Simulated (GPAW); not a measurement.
Two runs for the O K edge of atom 9 in Ag3PO4 (P-43n). Run A: GPAW, LDA, excited-electron core hole (neutral cell), 16-atom cell with 6.0 Å between holes, 4×4×4 k points, dipole transitions, Gaussian full width 0.9 eV up to 4 eV, rising linearly to 3.5 eV at 25 eV. Run B differs in one choice.

Energy from the lowest empty level; intensity scaled to a mean of 1 over the first 20 eV:

```
E (eV)     A     B
  -2.0  0.00  0.00
  -1.5  0.00  0.00
  -1.0  0.00  0.00
  -0.5  0.04  0.05
   0.0  0.24  0.19
   0.5  0.43  0.60
   1.0  0.76  0.99
   1.5  1.02  0.82
   2.0  0.76  0.67
   2.5  0.56  0.48
   3.0  0.40  0.44
   3.5  0.61  1.09
   4.0  1.69  2.10
   4.5  3.18  3.43
   5.0  3.62  3.48
   5.5  2.68  2.36
   6.0  2.18  2.07
   6.5  2.16  2.06
   7.0  1.82  1.68
   7.5  1.26  1.12
   8.0  0.88  0.80
   8.5  0.83  0.77
   9.0  0.93  0.86
   9.5  0.91  0.85
  10.0  0.75  0.74
  10.5  0.59  0.62
  11.0  0.52  0.54
  11.5  0.56  0.55
  12.0  0.66  0.66
  12.5  0.76  0.78
  13.0  0.78  0.79
  13.5  0.73  0.69
  14.0  0.64  0.58
  14.5  0.56  0.51
  15.0  0.52  0.50
  15.5  0.51  0.51
  16.0  0.52  0.54
  16.5  0.53  0.55
  17.0  0.54  0.57
  17.5  0.57  0.59
  18.0  0.62  0.64
  18.5  0.69  0.70
  19.0  0.77  0.77
  19.5  0.85  0.85
  20.0  0.92  0.92
  20.5  0.97  0.97
  21.0  0.99  1.00
  21.5  1.00  1.01
  22.0  0.99  0.99
  22.5  0.96  0.96
  23.0  0.94  0.93
  23.5  0.91  0.89
  24.0  0.88  0.86
  24.5  0.85  0.83
  25.0  0.82  0.80
  25.5  0.80  0.78
  26.0  0.78  0.77
  26.5  0.78  0.77
  27.0  0.78  0.78
  27.5  0.79  0.79
  28.0  0.79  0.79
  28.5  0.79  0.79
  29.0  0.80  0.79
  29.5  0.80  0.79
  30.0  0.80  0.80
  30.5  0.81  0.81
  31.0  0.82  0.82
  31.5  0.82  0.83
  32.0  0.82  0.82
```

Question: What was changed?
a) the k mesh of the spectrum
b) the broadening
c) the size of the supercell
d) the volume of the cell

(a): run B changes the k-point spacing of the spectrum to 0.51. Against the first run the r.m.s. difference is 11 %. The highest intensity below 16 eV goes from 4.9 eV (3.67) to 4.8 eV (3.73). Other settings could leave a like mark; this is the one that was changed.

Wall times of the underlying runs (GPAW, LDA, Ag3PO4, 16 atoms, k-mesh 4×4×4, cutoff 500 eV), all on 4 MPI ranks of Intel Xeon 6975P-C (Granite Rapids), shared host:

| run | spectrum's k-mesh | empty bands | core hole | wall time |
| --- | --- | --- | --- | --- |
| SCF | – | – | – | 27 s |
| core-level spectrum | 4×4×4 | 133 | XCH | 77 s |
| core-level spectrum (altered settings) | 3×3×3 | 133 | XCH | 51 s |

[Banner, clock and machine lines of the logs are left out without a mark of their own.]

[Logs are printed without paths, hosts, clocks, repeated set-up lines and the standing remarks that a program may print on its own settings, such as how far it seeks lower states.]

[Hosts, paths, dates, database ids (printed as entryN), source tags and the programs' standing remarks are cut or masked in the printed files.]

[Lists of maxima count a maximum above −3 eV only where it reaches 4 % of the highest in the window and stands out from its surroundings by 2 % of it (1.5 % where it reaches 55 %); shoulders and weaker maxima are passed over, and of the rest the first, up to two pre-edge ones and the few strongest are named.]
